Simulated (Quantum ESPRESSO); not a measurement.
Computed results, one entry a study.

## PbF2 (Fluorocronite): converging a phonon run

The structure is cubic, space group Fm-3m (No. 225). The conventional cell has a = 5.811 Å, b = 5.811 Å, c = 5.811 Å, α = 90.00°, β = 90.00°, γ = 90.00°. Pb has 8 F at 2.52 Å nearest. F has 4 Pb at 2.52 Å nearest. Farther neighbours and most contacts between anions are not listed.

```
CELL_PARAMETERS angstrom
-2.90553 0.00000 2.90553
0.00000 2.90553 2.90553
-2.90553 2.90553 0.00000
ATOMIC_POSITIONS crystal
Pb 0.00000 0.00000 0.00000
F 0.75000 0.75000 0.75000
F 0.25000 0.25000 0.25000
```

* method: DFT LDA, scalar-relativistic, plane waves, PseudoDojo norm-conserving pseudopotentials
* program: Quantum ESPRESSO 7.5
* settings of one run: cutoff 84 Ry, 8×8×8 k-mesh, fixed occupations, response threshold 1.00e-18, field response on, q point (0, 0, 0)
* notes: The database entry behind the starting cell differs from later determinations by our own check (0.1 to 0.3 % short, probably kX units). These are harmonic frequencies at zero temperature: anharmonic shifts and linewidths and thermal expansion are left out. Spin-orbit coupling is left out, which can matter for the heavy elements here.
* space group after relaxation: Fm-3m
* volume per atom: 16.4 Å³
* gap on the k-mesh: 4.25 eV
* highest optical zone-centre mode (no LO-TO term): 261.8 cm⁻¹
* lowest optical zone-centre mode: 131.3 cm⁻¹
* highest mode moved by the LO-TO term: 334.1 cm⁻¹
* mean high-frequency dielectric constant: 3.44
* largest Born charge in size (third of the trace): 3.23 e
* mean static dielectric constant: 22.3
* imaginary optical modes at the zone centre (no q mesh in this session): none
* shift between the two tightest values of k divisions: 0.040 cm⁻¹

The step to the tightest k divisions moves no mode (acoustic ones at Γ apart) by more than 0.05 cm⁻¹, and from k divisions 4 on these modes hold within 1 cm⁻¹ of the tightest run. Over the series in k divisions the highest listed mode runs from 260.2 to 272.6 cm⁻¹ and the CPU time spans a factor of 15.

Wall times in the study that this comes from, which may hold more runs than are used here (LDA, PbF2, 3 atoms), on shared hosts:

| program | run | k-mesh | cutoff | hardware | runs | wall time |
| --- | --- | --- | --- | --- | --- | --- |
| Quantum ESPRESSO's pw.x | SCF | 6×6×6 | 84 Ry | 4 MPI ranks of Arm Neoverse V1 | 2 | 5.8 to 8 s each |
| Quantum ESPRESSO's pw.x | cell relaxation | 6×6×6 | 101 Ry | 4 MPI ranks of Arm Neoverse V1 | 1 | 61 s |
| Quantum ESPRESSO's pw.x | SCF | 8×8×8 | 84 Ry | 4 MPI ranks of Arm Neoverse V1 | 1 | 14 s |
| Quantum ESPRESSO's ph.x | phonons by linear response | 8×8×8 | 84 Ry | 4 MPI ranks of Arm Neoverse V1 | 2 | 6.1 to 6.2 min each |
| Quantum ESPRESSO's dynmat.x | zone-centre modes, IR and Raman | 8×8×8 | 84 Ry | 1 thread of Arm Neoverse V1 | 2 | 0.46 s each |
| Quantum ESPRESSO's pw.x | SCF | 2×2×2 | 84 Ry | 4 MPI ranks of Arm Neoverse V1 | 1 | 3.1 s |
| Quantum ESPRESSO's ph.x | phonons by linear response (altered settings) | 2×2×2 | 84 Ry | 4 MPI ranks of Arm Neoverse V1 | 1 | 56 s |
| Quantum ESPRESSO's pw.x | SCF | 3×3×3 | 84 Ry | 4 MPI ranks of Arm Neoverse V1 | 1 | 2.8 s |
| Quantum ESPRESSO's ph.x | phonons by linear response (altered settings) | 3×3×3 | 84 Ry | 4 MPI ranks of Arm Neoverse V1 | 1 | 57 s |
| Quantum ESPRESSO's pw.x | SCF | 4×4×4 | 84 Ry | 4 MPI ranks of Arm Neoverse V1 | 1 | 4.5 s |
| Quantum ESPRESSO's ph.x | phonons by linear response (altered settings) | 4×4×4 | 84 Ry | 4 MPI ranks of Arm Neoverse V1 | 1 | 1.8 min |
| Quantum ESPRESSO's ph.x | phonons by linear response (altered settings) | 6×6×6 | 84 Ry | 4 MPI ranks of Arm Neoverse V1 | 1 | 3.3 min |
| Quantum ESPRESSO's pw.x | SCF | 12×12×12 | 84 Ry | 4 MPI ranks of Arm Neoverse V1 | 1 | 35 s |
| Quantum ESPRESSO's ph.x | phonons by linear response | 12×12×12 | 84 Ry | 4 MPI ranks of Arm Neoverse V1 | 1 | 15 min |

Each time is that of one step. Some steps read the files of earlier runs, which need not all be listed here.

[Host names and launcher messages were left out of these logs when they were recorded.]

[Logs are printed without paths, hosts, clocks, repeated set-up lines and the standing remarks that a program may print on its own settings, such as how far it seeks lower states.]

[Hosts, paths, dates, database ids (printed as entryN), source tags and the programs' standing remarks are cut or masked in the printed files.]
